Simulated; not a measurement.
# Magnetic state of Cr2CuSe4 from several starts, part 2 of 2

Does Cr2CuSe4 prefer parallel or opposed moments?

Plane-wave spin-polarised DFT; first run at PBEsol with U = 3.5 eV on Cr d and U = 6 eV on Cu d; each input names its own settings.

So far, largest site moment (μB): step 2 (start 1: ferro ++++++) 3.07; step 3 (order 2, typed as antiferro ++−−+−) 3.00.

## 4. Start 3: ferri +++−+−

Level of this step: PBEsol with U = 3.5 eV on Cr d and U = 6 eV on Cu d; plane-wave spin-polarised DFT, collinear, default PAW files, self-consistent single point.

A self-consistent run from these starting moments shows which magnetic state they lead to.

To compare like with like, the orbital state of the lowest run so far is carried over.

File input.yaml:

```yaml
crystal:
  lattice:
    - [0.0, 5.1685, 5.1685]
    - [5.1685, 0.0, 5.1685]
    - [5.1685, 5.1685, 0.0]
  atoms:
    - { symbol: Cr, position: [0.125, 0.125, 0.125], spin: 3.0 }
    - { symbol: Cr, position: [0.625, 0.125, 0.125], spin: 3.0 }
    - { symbol: Cr, position: [0.125, 0.125, 0.625], spin: 3.0 }
    - { symbol: Cr, position: [0.125, 0.625, 0.125], spin: -3.0 }
    - { symbol: Cu, position: [0.75, 0.75, 0.75], spin: 1.0 }
    - { symbol: Cu, position: [0.5, 0.5, 0.5], spin: -1.0 }
    - { symbol: Se, position: [0.88239, 0.88239, 0.88239] }
    - { symbol: Se, position: [0.89717, 0.36761, 0.36761] }
    - { symbol: Se, position: [0.88239, 0.88239, 0.35283] }
    - { symbol: Se, position: [0.36761, 0.89717, 0.36761] }
    - { symbol: Se, position: [0.35283, 0.88239, 0.88239] }
    - { symbol: Se, position: [0.36761, 0.36761, 0.36761] }
    - { symbol: Se, position: [0.88239, 0.35283, 0.88239] }
    - { symbol: Se, position: [0.36761, 0.36761, 0.89717] }
magnetization:
  spin_polarized: true
kpoints:
  mp_grid: { grid: [4, 4, 4] }
hamiltonian:
  xc: pbesol
  hubbard:
    occupation_matrices:
      a0_more:
        matrix:
          - [0.5875, -0.0039, -0.0039, 0.0, -0.0078]
          - [-0.0039, 0.9797, 0.0012, -0.0068, -0.0012]
          - [-0.0039, 0.0012, 0.9797, 0.0068, -0.0012]
          - [0.0, -0.0068, 0.0068, 0.5875, 0.0]
          - [-0.0078, -0.0012, -0.0012, 0.0, 0.9797]
      a0_less:
        matrix:
          - [0.2528, -0.0004, -0.0004, 0.0, -0.0007]
          - [-0.0004, 0.0575, 0.0003, -0.0006, -0.0003]
          - [-0.0004, 0.0003, 0.0575, 0.0006, -0.0003]
          - [0.0, -0.0006, 0.0006, 0.2528, 0.0]
          - [-0.0007, -0.0003, -0.0003, 0.0, 0.0575]
      a1_more:
        matrix:
          - [0.5875, 0.0039, -0.0039, 0.0, 0.0078]
          - [0.0039, 0.9797, -0.0012, 0.0068, -0.0012]
          - [-0.0039, -0.0012, 0.9797, 0.0068, 0.0012]
          - [0.0, 0.0068, 0.0068, 0.5875, 0.0]
          - [0.0078, -0.0012, 0.0012, 0.0, 0.9797]
      a1_less:
        matrix:
          - [0.2528, 0.0004, -0.0004, 0.0, 0.0007]
          - [0.0004, 0.0575, -0.0003, 0.0006, -0.0003]
          - [-0.0004, -0.0003, 0.0575, 0.0006, 0.0003]
          - [0.0, 0.0006, 0.0006, 0.2528, 0.0]
          - [0.0007, -0.0003, 0.0003, 0.0, 0.0575]
      a2_more:
        matrix:
          - [0.5875, 0.0039, 0.0039, 0.0, -0.0078]
          - [0.0039, 0.9797, 0.0012, 0.0068, 0.0012]
          - [0.0039, 0.0012, 0.9797, -0.0068, 0.0012]
          - [0.0, 0.0068, -0.0068, 0.5875, 0.0]
          - [-0.0078, 0.0012, 0.0012, 0.0, 0.9797]
      a2_less:
        matrix:
          - [0.2528, 0.0004, 0.0004, 0.0, -0.0007]
          - [0.0004, 0.0575, 0.0003, 0.0006, 0.0003]
          - [0.0004, 0.0003, 0.0575, -0.0006, 0.0003]
          - [0.0, 0.0006, -0.0006, 0.2528, 0.0]
          - [-0.0007, 0.0003, 0.0003, 0.0, 0.0575]
      a3_more:
        matrix:
          - [0.5875, -0.0039, 0.0039, 0.0, 0.0078]
          - [-0.0039, 0.9797, -0.0012, -0.0068, 0.0012]
          - [0.0039, -0.0012, 0.9797, -0.0068, -0.0012]
          - [0.0, -0.0068, -0.0068, 0.5875, 0.0]
          - [0.0078, 0.0012, -0.0012, 0.0, 0.9797]
      a3_less:
        matrix:
          - [0.2528, -0.0004, 0.0004, 0.0, 0.0007]
          - [-0.0004, 0.0575, -0.0003, -0.0006, 0.0003]
          - [0.0004, -0.0003, 0.0575, -0.0006, -0.0003]
          - [0.0, -0.0006, -0.0006, 0.2528, 0.0]
          - [0.0007, 0.0003, -0.0003, 0.0, 0.0575]
      a4_more:
        matrix:
          - [0.9944, 0.0, 0.0, 0.0, 0.0]
          - [0.0, 0.9858, 0.0, 0.0, 0.0]
          - [0.0, 0.0, 0.9858, 0.0, 0.0]
          - [0.0, 0.0, 0.0, 0.9944, 0.0]
          - [0.0, 0.0, 0.0, 0.0, 0.9858]
      a4_less:
        matrix:
          - [0.9877, 0.0, 0.0, 0.0, 0.0]
          - [0.0, 0.9737, 0.0, 0.0, 0.0]
          - [0.0, 0.0, 0.9737, 0.0, 0.0]
          - [0.0, 0.0, 0.0, 0.9877, 0.0]
          - [0.0, 0.0, 0.0, 0.0, 0.9737]
      a5_more:
        matrix:
          - [0.9944, 0.0, 0.0, 0.0, 0.0]
          - [0.0, 0.9858, 0.0, 0.0, 0.0]
          - [0.0, 0.0, 0.9858, 0.0, 0.0]
          - [0.0, 0.0, 0.0, 0.9944, 0.0]
          - [0.0, 0.0, 0.0, 0.0, 0.9858]
      a5_less:
        matrix:
          - [0.9877, 0.0, 0.0, 0.0, 0.0]
          - [0.0, 0.9737, 0.0, 0.0, 0.0]
          - [0.0, 0.0, 0.9737, 0.0, 0.0]
          - [0.0, 0.0, 0.0, 0.9877, 0.0]
          - [0.0, 0.0, 0.0, 0.0, 0.9737]
    sites:
      - { site: 0, l: d, u_eff: 3.5, starting_ns: [{ spin: up, occupation_matrix: a0_more }, { spin: down, occupation_matrix: a0_less }] }
      - { site: 1, l: d, u_eff: 3.5, starting_ns: [{ spin: up, occupation_matrix: a1_more }, { spin: down, occupation_matrix: a1_less }] }
      - { site: 2, l: d, u_eff: 3.5, starting_ns: [{ spin: up, occupation_matrix: a2_more }, { spin: down, occupation_matrix: a2_less }] }
      - { site: 3, l: d, u_eff: 3.5, starting_ns: [{ spin: up, occupation_matrix: a3_less }, { spin: down, occupation_matrix: a3_more }] }
      - { site: 4, l: d, u_eff: 6.0, starting_ns: [{ spin: up, occupation_matrix: a4_more }, { spin: down, occupation_matrix: a4_less }] }
      - { site: 5, l: d, u_eff: 6.0, starting_ns: [{ spin: up, occupation_matrix: a5_less }, { spin: down, occupation_matrix: a5_more }] }
    projectors: ortho-atomic
scf:
  occupations: { method: fermi_dirac, width: 0.1 }
  lower_state_search: "off"
checkpoint:
  write: ground.run
  compress: false
  write_wavefunctions: false
  write_every: 100000
```

The run is started by

```console
dft run input.yaml --threads 4 --pin off --max-ram 15360MiB --backend cpu --events-out ev --progress --plain --runs-dir out
```

Numbers of over 12 decimals in the logs are rounded to 6 here.

Log:

```text
[...]
Crystal: 14 atoms, lattice volume = 276.136 Å³
Basis set: ecut = 420 eV, 5329 PW (Γ)
Bands: 142, of which v1, the nominal top of the filled ones, is band 111 counted from 1 (110 counted from 0)
Symmetry: 2 space group operations
k-points: 24 of 64 (time reversal used)
[...]
Starting moments: Σ|m| = 14 μB on 6 of 14 sites
[...]
Free energy (F): -69964.139631 eV
[...]
Internal energy: -69963.987565 eV  (E = F + TS)
E sigma→0 (E₀):  -69964.063598 eV
Entropy (-TS):   -0.152066 eV (-10.862 meV/atom)
Fermi energy:    9.760958 eV
[...]
--- Specified on-site occupations, and those of the state reported ---
  electrons in the specified blocks: 38.8542 specified, 38.8256 found
[...]
and 4 further, of a largest change up to 0.0099
Occupation matrices written to <dir>
[key lines of the parts left out:]
SCF converged after 19 iterations
Magnetization: 5.4362 μB (113.7181 up, 108.2819 down)
```

Elapsed: 98 s, on 4 threads of Arm Neoverse V1, shared host; peak memory 2.1 GiB; 6.4 min of CPU time.

Site moment by atom:

| atom | site moment (μB) |
| --- | --- |
| Cr1 | 3.04 |
| Cr2 | 3.04 |
| Cr3 | 3.04 |
| Cr4 | -2.97 |
| Cu5 | -0.04 |
| Cu6 | -0.04 |
| Se7 | -0.09 |
| Se8 | -0.09 |
| Se9 | -0.09 |
| Se10 | -0.18 |
| Se11 | -0.09 |
| Se12 | -0.09 |
| Se13 | -0.18 |
| Se14 | -0.09 |

The run ends ferrimagnetic, with moments up to 3.04 μB; some typed moments fell under 0.15 μB, 19.7 meV an atom above the first run in free energy.

## 5. Order 4, typed as ferri ++−−++

A self-consistent run from these starting moments shows which magnetic state they lead to.

The shells start from the occupation matrices of the lowest run so far, in the hope that the orders share one orbital state.

Changes to input.yaml since step 4:

```diff
@@ -8,6 +8,6 @@
     - { symbol: Cr, position: [0.625, 0.125, 0.125], spin: 3.0 }
-    - { symbol: Cr, position: [0.125, 0.125, 0.625], spin: 3.0 }
+    - { symbol: Cr, position: [0.125, 0.125, 0.625], spin: -3.0 }
     - { symbol: Cr, position: [0.125, 0.625, 0.125], spin: -3.0 }
     - { symbol: Cu, position: [0.75, 0.75, 0.75], spin: 1.0 }
-    - { symbol: Cu, position: [0.5, 0.5, 0.5], spin: -1.0 }
+    - { symbol: Cu, position: [0.5, 0.5, 0.5], spin: 1.0 }
     - { symbol: Se, position: [0.88239, 0.88239, 0.88239] }
@@ -115,6 +115,6 @@
       - { site: 1, l: d, u_eff: 3.5, starting_ns: [{ spin: up, occupation_matrix: a1_more }, { spin: down, occupation_matrix: a1_less }] }
-      - { site: 2, l: d, u_eff: 3.5, starting_ns: [{ spin: up, occupation_matrix: a2_more }, { spin: down, occupation_matrix: a2_less }] }
+      - { site: 2, l: d, u_eff: 3.5, starting_ns: [{ spin: up, occupation_matrix: a2_less }, { spin: down, occupation_matrix: a2_more }] }
       - { site: 3, l: d, u_eff: 3.5, starting_ns: [{ spin: up, occupation_matrix: a3_less }, { spin: down, occupation_matrix: a3_more }] }
       - { site: 4, l: d, u_eff: 6.0, starting_ns: [{ spin: up, occupation_matrix: a4_more }, { spin: down, occupation_matrix: a4_less }] }
-      - { site: 5, l: d, u_eff: 6.0, starting_ns: [{ spin: up, occupation_matrix: a5_less }, { spin: down, occupation_matrix: a5_more }] }
+      - { site: 5, l: d, u_eff: 6.0, starting_ns: [{ spin: up, occupation_matrix: a5_more }, { spin: down, occupation_matrix: a5_less }] }
     projectors: ortho-atomic
```

Log:

```text
[...]
Crystal: 14 atoms, lattice volume = 276.136 Å³
Basis set: ecut = 420 eV, 5329 PW (Γ)
Bands: 142, of which v1, the nominal top of the filled ones, is band 111 counted from 1 (110 counted from 0)
Symmetry: 4 space group operations
k-points: 24 of 64
[...]
Starting moments: Σ|m| = 14 μB on 6 of 14 sites
[...]
Free energy (F): -69964.042970 eV
[...]
Internal energy: -69963.874481 eV  (E = F + TS)
E sigma→0 (E₀):  -69963.958726 eV
Entropy (-TS):   -0.168489 eV (-12.035 meV/atom)
Fermi energy:    9.746387 eV
[...]
--- Specified on-site occupations, and those of the state reported ---
  electrons in the specified blocks: 38.8542 specified, 38.8152 found
[...]
and 4 further, of a largest change up to 0.0076
Occupation matrices written to <dir>
[key lines of the parts left out:]
SCF converged after 18 iterations
Magnetization: 0.0000 μB (111.0000 up, 111.0000 down)
```

It took 63 s on 4 threads; peak memory 2.3 GiB; 4.1 min of CPU time.

The run ends antiferromagnetic, with moments up to 3.00 μB; some typed moments fell under 0.15 μB, 26.6 meV an atom above the first run in free energy.

## 6. Run 5 (ferri +++−−−)

The shells start from the occupation matrices of the lowest run so far, in the hope that the orders share one orbital state.

Changes to input.yaml since step 5:

```diff
@@ -8,6 +8,6 @@
     - { symbol: Cr, position: [0.625, 0.125, 0.125], spin: 3.0 }
-    - { symbol: Cr, position: [0.125, 0.125, 0.625], spin: -3.0 }
+    - { symbol: Cr, position: [0.125, 0.125, 0.625], spin: 3.0 }
     - { symbol: Cr, position: [0.125, 0.625, 0.125], spin: -3.0 }
-    - { symbol: Cu, position: [0.75, 0.75, 0.75], spin: 1.0 }
-    - { symbol: Cu, position: [0.5, 0.5, 0.5], spin: 1.0 }
+    - { symbol: Cu, position: [0.75, 0.75, 0.75], spin: -1.0 }
+    - { symbol: Cu, position: [0.5, 0.5, 0.5], spin: -1.0 }
     - { symbol: Se, position: [0.88239, 0.88239, 0.88239] }
@@ -115,6 +115,6 @@
       - { site: 1, l: d, u_eff: 3.5, starting_ns: [{ spin: up, occupation_matrix: a1_more }, { spin: down, occupation_matrix: a1_less }] }
-      - { site: 2, l: d, u_eff: 3.5, starting_ns: [{ spin: up, occupation_matrix: a2_less }, { spin: down, occupation_matrix: a2_more }] }
+      - { site: 2, l: d, u_eff: 3.5, starting_ns: [{ spin: up, occupation_matrix: a2_more }, { spin: down, occupation_matrix: a2_less }] }
       - { site: 3, l: d, u_eff: 3.5, starting_ns: [{ spin: up, occupation_matrix: a3_less }, { spin: down, occupation_matrix: a3_more }] }
-      - { site: 4, l: d, u_eff: 6.0, starting_ns: [{ spin: up, occupation_matrix: a4_more }, { spin: down, occupation_matrix: a4_less }] }
-      - { site: 5, l: d, u_eff: 6.0, starting_ns: [{ spin: up, occupation_matrix: a5_more }, { spin: down, occupation_matrix: a5_less }] }
+      - { site: 4, l: d, u_eff: 6.0, starting_ns: [{ spin: up, occupation_matrix: a4_less }, { spin: down, occupation_matrix: a4_more }] }
+      - { site: 5, l: d, u_eff: 6.0, starting_ns: [{ spin: up, occupation_matrix: a5_less }, { spin: down, occupation_matrix: a5_more }] }
     projectors: ortho-atomic
```

Log:

```text
[...]
Crystal: 14 atoms, lattice volume = 276.136 Å³
Basis set: ecut = 420 eV, 5329 PW (Γ)
Bands: 142, of which v1, the nominal top of the filled ones, is band 111 counted from 1 (110 counted from 0)
Symmetry: 4 space group operations
k-points: 24 of 64
[...]
Starting moments: Σ|m| = 14 μB on 6 of 14 sites
[...]
Free energy (F): -69964.139631 eV
[...]
Internal energy: -69963.987561 eV  (E = F + TS)
E sigma→0 (E₀):  -69964.063596 eV
Entropy (-TS):   -0.152070 eV (-10.862 meV/atom)
Fermi energy:    9.760951 eV
[...]
--- Specified on-site occupations, and those of the state reported ---
  electrons in the specified blocks: 38.8542 specified, 38.8255 found
[...]
and 4 further, of a largest change up to 0.0034
Occupation matrices written to <dir>
[key lines of the parts left out:]
SCF converged after 20 iterations
Magnetization: 5.4363 μB (113.7182 up, 108.2818 down)
```

The job ended after 74 s (4 threads; peak memory 2.3 GiB; 4.9 min of CPU time).

The run ends ferrimagnetic, with moments up to 3.04 μB; some typed moments fell under 0.15 μB, 19.7 meV an atom above the first run in free energy.

## 7. Energies of the orders

Lowest of the starts tried; no proof of the ground state; magnetic atoms are those with over 0.25 μB in the lowest state with moments; «order kept» is no where a typed moment turned over or fell under 0.15 μB. Ranking, by row:

| typed order | final state | order kept | energy over the lowest (meV an atom) | energy (meV a magnetic atom) | largest moment (μB) | net moment (μB a cell) | atoms |
| --- | --- | --- | --- | --- | --- | --- | --- |
| ferro ++++++ | ferromagnetic | no | 0 | 0 | 3.068 | 11.06 | 14 |
| ferri +++--- | ferrimagnetic | no | 19.66 | 68.82 | 3.035 | 5.436 | 14 |
| ferri +++-+- | ferrimagnetic | no | 19.66 | 68.82 | 3.035 | 5.436 | 14 |
| antiferro ++--+- | antiferromagnetic | no | 26.57 | 92.98 | 3.005 | 0 | 14 |
| ferri ++--++ | antiferromagnetic | no | 26.57 | 92.98 | 3.005 | 0 | 14 |

## 8. What came out

```yaml
lowest_state_found: ferromagnetic (typed ferro ++++++)
largest_site_moment_in_that_state: 3.07 μB
net_moment_a_cell_in_that_state: 11.1 μB
next_state: ferrimagnetic, 68.8 meV a magnetic atom higher
```

In words: Of the runs that finished, the ferromagnetic state from the start «ferro ++++++» lies lowest, with moments up to 3.07 μB, 69 meV a magnetic atom below the next, a ferrimagnetic state.

**Limits.** Only free energies at a smearing of 0.1 eV are compared; with states at the Fermi level the differences shift at zero width. Only the starts of this study were tried, which is no proof of the ground state: further patterns and wavevectors are not in the ranking. The cell is a database entry; whether it is the phase that this substance takes at low temperature was not checked, so the results belong to this structure alone. This state has no gap, for one spin at least. Whether the real crystal is a metal was not checked: correlation or a distortion that this level or cell lacks can open a gap in such compounds, and a U can create order in a metal.

[Logs and program files are shortened in this print: banners, set-up blocks, solver, clock and traceback lines can be left out without a mark of their own.]

[Logs are printed without paths, hosts, clocks, repeated set-up lines and the standing remarks that a program may print on its own settings, such as how far it seeks lower states.]

[Hosts, paths, dates, database ids (printed as entryN), source tags and the programs' standing remarks are cut or masked in the printed files.]

[Where a cell is said to come from a database of computed structures, the database is the Materials Project.]
